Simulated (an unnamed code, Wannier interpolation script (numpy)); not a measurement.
# TaW: Hall response under strain, part 2 of 2

How sensitive is the Hall response of TaW to the lattice?

unnamed code; PBE, plane waves, spinors with spin–orbit coupling; Wannier interpolation.

So far. Step 7 (Sums over the zone): The model follows the run's bands within 1.5 eV of the Fermi energy to 44 meV r.m.s. and 183 meV at worst, inside the 50 and 400 meV that were set as limits. Step 7 (Sums over the zone): On the meshes from coarse to fine the spin Hall component z:xy at 100 K reads -503, -513 and -527 (hbar/e) S/cm. The last step changes it by about 3 %, in the same direction as the step before and not much less, so it is still drifting.

## Step 8: Self-consistent run, the unnamed code

Level of this step: PBE plane-wave DFT on spinors with spin-orbit coupling, PAW potentials (unnamed code).

The cell is changed (volume strain +0.060, counted from the unstrained cell), and the chain is run anew.

The cell differs from the one that the last finished run ended in (a 2.787 → 2.871 Å, b 2.787 → 2.871 Å, c 4.476 → 4.610 Å).

Contents of input.yaml:

```yaml
crystal:
  lattice:
    - [1.64578641, -2.35227278, 0.0]
    - [1.64578641, 2.35227278, 0.0]
    - [0.0, 0.0, 4.61007579]
  atoms:
    - { symbol: Ta, position: [0.0, 0.0, 0.0] }
    - { symbol: W, position: [0.5, 0.5, 0.5] }
kpoints:
  mp_grid: { grid: [8, 8, 5] }
  band_path:
    path:
      - [0.0, 0.0, 0.0]
      - [-0.5, 0.5, 0.0]
      - [-0.3723803205, 0.6276196795, 0.0]
      - [0.3723803205, 0.3723803205, 0.0]
      - [0.0, 0.0, 0.0]
      - [0.0, 0.0, 0.5]
    npoints: 15
scf:
  occupations: { method: fermi_dirac, width: 0.05 }
  n_extra_bands: 27
  max_iter: 120
hamiltonian:
  xc: pbe
magnetization:
  noncollinear: true
  spin_orbit: true
output:
  write_bands: true
  eigenvalues: true
checkpoint:
  write: ck
```

Started as:

```console
> dft run input.yaml --threads 4 --pin off --max-ram 9216MiB --backend cpu --events-out ev --progress --plain --runs-dir out
```

Numbers of over 12 decimals in the logs are rounded to 6 here.

The log of the run:

```text
[...]
Crystal: 2 atoms, lattice volume = 35.694 Å³
Basis set: ecut = 420 eV, 701 PW (Γ)
Bands: 54, of which v1, the nominal top of the filled ones, is band 27 counted from 1 (26 counted from 0)
Symmetry: 8 space group operations + 8 with time reversal
[...]
k-points: 63 of 320
Projection manifold: j_resolved (fully-relativistic pseudo-atomic orbitals)
[...]
k-point 0: bands = [... 23 lower, 18.8424, 19.0257, 19.0257, 19.5058, 19.5058, 20.3376, 20.3376, 21.6667, ... 23 higher]
  k-point 1: bands = [... 23 lower, 18.8990, 19.0366, 19.0366, 19.4107, 19.4107, 19.5133, 19.5133, 21.5194, ... 23 higher]
  k-point 2: bands = [... 23 lower, 18.2337, 18.5698, 18.5698, 18.9652, 18.9652, 20.5152, 20.5152, 21.0535, ... 23 higher]
  k-point 62: bands = [... 23 lower, 17.4345, 18.5364, 18.5364, 20.0109, 20.0109, 20.6176, 20.6176, 21.2745, ... 23 higher]
[key lines of the parts left out:]
SCF converged after 8 iterations
Magnetization: |M| = 0.0000 μB,  M = (+0.0000, +0.0000, +0.0000) μB
Free energy (F): -20364.372598 eV
Fermi energy:    19.021180 eV
```

Run time: 5.8 s. Hardware: 4 threads of Intel Xeon Platinum 8488C (Sapphire Rapids), shared host; peak memory 0.63 GiB; 22 s of CPU time.

This step gave:

```yaml
fermi_energy: 19.02 eV
```

The run, held to time reversal, converged; its Fermi energy lies at 19.02 eV on this program's zero.

## Step 9: Wannier functions

The Wannier step is made anew for this run.

Trial orbitals: Ta 6s, Ta 6p, Ta 5d, W 6s, W 6p and W 5d (36 spinor functions). The windows are counted from the Fermi energy of the run before: outer to 36.4 eV above it, frozen to 3.0 eV.

input.yaml, the sections that differ from step 8:

```yaml
kpoints:
  mp_grid: { grid: [8, 8, 5] }
checkpoint:
  read: ck
output:
  wannier:
    kmesh: [5, 5, 3]
    projections:
      - { species: Ta, l: s, shell: 6 }
      - { species: Ta, l: p, shell: 6 }
      - { species: Ta, l: d, shell: 5 }
      - { species: W, l: s, shell: 6 }
      - { species: W, l: p, shell: 6 }
      - { species: W, l: d, shell: 5 }
    seedname: w
    disentanglement: { window: [10.7, 55.45], frozen_window: [10.7, 22.02] }
# crystal, scf, hamiltonian, magnetization: as in step 8
```

The log of the run:

```text
[...]
Crystal: 2 atoms, lattice volume = 35.694 Å³
Basis set: ecut = 420 eV, 701 PW (Γ)
Bands: 54, of which v1, the nominal top of the filled ones, is band 27 counted from 1 (26 counted from 0)
Symmetry: 8 space group operations + 8 with time reversal
[...]
k-points: 63 of 320
Projection manifold: j_resolved (fully-relativistic pseudo-atomic orbitals)
[...]
k-point 0: bands = [... 23 lower, 18.8424, 19.0257, 19.0257, 19.5058, 19.5058, 20.3376, 20.3376, 21.6667, ... 23 higher]
  k-point 1: bands = [... 23 lower, 18.8990, 19.0366, 19.0366, 19.4107, 19.4107, 19.5133, 19.5133, 21.5195, ... 23 higher]
  k-point 2: bands = [... 23 lower, 18.2337, 18.5698, 18.5698, 18.9652, 18.9652, 20.5152, 20.5152, 21.0535, ... 23 higher]
  k-point 62: bands = [... 23 lower, 17.4345, 18.5364, 18.5364, 20.0109, 20.0109, 20.6176, 20.6176, 21.2745, ... 23 higher]
[key lines of the parts left out:]
SCF converged after 2 iterations
Magnetization: |M| = 0.0000 μB,  M = (+0.0000, +0.0000, +0.0000) μB
Free energy (F): -20364.372598 eV
Fermi energy:    19.021175 eV
```

Wall time 16 s (4 threads); peak memory 0.84 GiB; 53 s of CPU time.

The run wrote the overlaps, projections and energies for the next step.

## Step 10: Sums over the zone

The script again builds its own model from the overlaps and sums it.

Contents of berry.in:

```
seed = w
model = projections
fermi_energy = 19.02118
temperature = 100
threads = 4
electrons = 11
meshes = 20 20 12  45 45 27  65 65 39
reduce_mesh = true
outer_window = 10.7 54.46
frozen_window = 10.7 22.02
subspace_iterations = 15
spread_steps = 150
start = atomic
l_leaves_out = 2 5  # p shells of the metals
broadening = 0.1
bands_file = bands.tsv
path = 0 0 0  -0.5 0.5 0  -0.37238032 0.62761968 0  0.37238032 0.37238032 0  0 0 0  0 0 0.5
check_window = 1.5
```

Started as:

```console
> python berry.py berry.in
```

The log of the run:

```text
Wannier interpolation of Berry-phase quantities

 bands 86, functions 36, k-points 75 (5 5 3), neighbours 8
 states in the outer window: 60 to 68; frozen: 10 to 18
 subspace: Omega_I = 36.3036 A^2 after 15 iterations; least singular value of the projections 5.42e-02; spread descent 150 steps; share on the trial orbitals 0.9903
 total spread 44.2263 A^2
   n      centre (A)                     spread (A^2)
   1   -0.0002    0.6284   -0.6282     1.3478
   2    0.0001    0.6329    0.6215     1.3459
   3    0.0001    0.6375    0.6173     1.3457
   4    0.0000    0.6363   -0.6198     1.3473
   5   -0.8964    0.0007   -0.0006     1.3378
   6    0.8962   -0.0001    0.0002     1.3401
[...]
sums are averaged over 16 operations of the point group (8 with time reversal)
 Fermi level of the model for 11 electrons at 100 K: 18.9492 eV (-72 meV from the typed one)

 bands on the path within 1.5 eV of the Fermi level: miss against the run's own, r.m.s. 33.2 meV, largest 142 meV (779 levels)
 model ready after 24 s

 anomalous Hall conductivity at the Fermi level (S/cm)
   mesh            T = 0: yz          zx          xy    |  T: yz          zx          xy       seconds   points summed
   20   20   12          0.0         0.0         0.0  |         0.0         0.0         0.0       3.9      4800
   45   45   27          0.0         0.0         0.0  |         0.0         0.0         0.0       7.6      9375
   65   65   39          0.0         0.0         0.0  |         0.0         0.0         0.0      19.7     25725
 mesh 20 20 12: spin Hall z:xy x:yz y:zx    -460.2    -503.2    -414.0; orbital    3745.9    4454.6    4105.6; Nernst   0.000   0.000   0.000
 mesh 45 45 27: spin Hall z:xy x:yz y:zx    -467.6    -472.9    -428.2; orbital    3776.2    4460.3    4101.8; Nernst   0.000   0.000   0.000
 mesh 65 65 39: spin Hall z:xy x:yz y:zx    -458.6    -483.7    -439.1; orbital    3767.0    4484.4    4102.2; Nernst   0.000   0.000   0.000
 largest part removed by the averaging on the shifted mesh 20 20 12 (noise of model and mesh): ahc 6, shc 26, ohc 113

 at the Fermi level, T = 100 K: states below 10.998, density of states 1.748 /eV a cell
[...]
plasma energies xx yy zz (eV):    7.177    6.877    6.996
[...]
spin Hall conductivity ((hbar/e) S/cm); rows current, columns field
   x         0.0        0.0        0.0
             0.0        0.0     -483.7
             0.0      467.0        0.0
   y         0.0        0.0      663.3
             0.0        0.0        0.0
          -439.1        0.0        0.0
   z         0.0     -458.6        0.0
           717.8        0.0        0.0
             0.0        0.0        0.0
 orbital (atom-centred) Hall conductivity ((hbar/e) S/cm); rows current, columns field
   x         0.0        0.0        0.0
             0.0        0.0     4484.4
             0.0    -4490.3        0.0
   y         0.0        0.0    -4031.1
             0.0        0.0        0.0
          4102.2        0.0        0.0
   z         0.0     3767.0        0.0
         -4109.0        0.0        0.0
             0.0        0.0        0.0
[...]
done after 56 s
```

Run time: 56 s. Hardware: 4 threads; peak memory 0.44 GiB; 2.7 min of CPU time.

Counting electrons on the dense mesh moves the Fermi energy by -72 meV from the typed one; the mesh and smearing of the self-consistent run and the miss of the model all enter. All sums of the script use the moved value.

The model follows the run's bands within 1.5 eV of the Fermi energy to 33 meV r.m.s. and 142 meV at worst, inside the 50 and 400 meV that were set as limits.

On the meshes from coarse to fine the spin Hall component z:xy at 100 K reads -460, -468 and -459 (hbar/e) S/cm. The last step changes it by about 2 %, so at the Fermi energy the sum has settled for this model.

## Step 11: The runs together

```tsv
run	spin Hall conductivity ((hbar/e) S/cm)	miss along the path near the Fermi energy, r.m.s. (eV)	core-minutes
unstrained	-509	0.0390	5.1
volume strain -0.030	-527	0.0442	4.8
volume strain +0.060	-459	0.0332	5.2
```

The runs together, line y:zx. Table of spin Hall conductivity, y:zx by shift of the Fermi energy, zero at the neutral filling; values in (hbar/e) S/cm:

```tsv
shift of the Fermi energy (eV)	unstrained	volume strain -0.030	volume strain +0.060
-1.50	-405	-474	-128
-1.40	-498	-593	-353
-1.35	-575	-653	-379
-1.25	-709	-958	-459
-1.20	-874	-1099	-530
-1.10	-1190	-1062	-814
-1.00	-825	-428	-1205
-0.95	-421	-173	-1056
-0.85	-33.2	124	-289
-0.75	142	169	18.7
-0.70	-1.9	9.7	11.3
-0.60	-46.4	-45.8	-228
-0.55	-25.3	-47.6	-128
-0.45	-74.6	-89.4	12.3
-0.35	-134	-142	-12.6
-0.30	-201	-200	-54.7
-0.20	-289	-253	-178
-0.10	-386	-391	-309
-0.05	-461	-465	-386
0.00	-535	-566	-439
0.05	-599	-617	-511
0.10	-673	-722	-561
0.20	-873	-903	-801
0.30	-1017	-1030	-983
0.35	-1056	-1070	-1028
0.45	-1120	-1119	-1098
0.55	-1099	-1033	-1161
0.60	-1008	-975	-1053
0.70	-897	-909	-918
0.75	-816	-816	-843
0.85	-746	-737	-768
0.95	-732	-711	-803
1.00	-864	-770	-906
1.10	-820	-902	-784
1.20	-771	-778	-739
1.25	-747	-752	-721
1.35	-729	-735	-701
1.40	-718	-704	-693
1.50	-715	-692	-735
```

The three components z:xy, x:yz and y:zx, in (ħ/e) S/cm:

```tsv
run	z:xy	x:yz	y:zx
unstrained	-509	-541	-535
volume strain -0.030	-527	-576	-566
volume strain +0.060	-459	-484	-439
```

## Step 12: Outcome

| Item | Value |
| --- | --- |
| spin Hall conductivity z:xy, unstrained | -509 (hbar/e) S/cm |
| spin Hall conductivity z:xy, volume strain -0.030 | -527 (hbar/e) S/cm |
| spin Hall conductivity z:xy, volume strain +0.060 | -459 (hbar/e) S/cm |

What this shows: The component that moves most, y:zx, spans -566 to -439 (ħ/e) S/cm over the 3 runs whose values stand, and z:xy spans -527 to -459. Atoms moved with the cell and were not relaxed. The key l_leaves_out is set in some of the runs alone, so the orbital Hall values in their logs rest on different operators. Only the intrinsic part is computed; wherever there are carriers, scattering adds side-jump and skew parts of either sign. The cell comes from a database of computed structures and need not be a phase that has been made.

[Logs and program files are shortened in this print: banners, set-up blocks, solver, clock and traceback lines can be left out without a mark of their own.]

[Logs are printed without paths, hosts, clocks, repeated set-up lines and the standing remarks that a program may print on its own settings, such as how far it seeks lower states.]

[Hosts, paths, dates, database ids (printed as entryN), source tags and the programs' standing remarks are cut or masked in the printed files.]

[Where a cell is said to come from a database of computed structures, the database is the Materials Project.]

[Lattice constants of own cells that a recipe calls measured were typed without a cited source.]
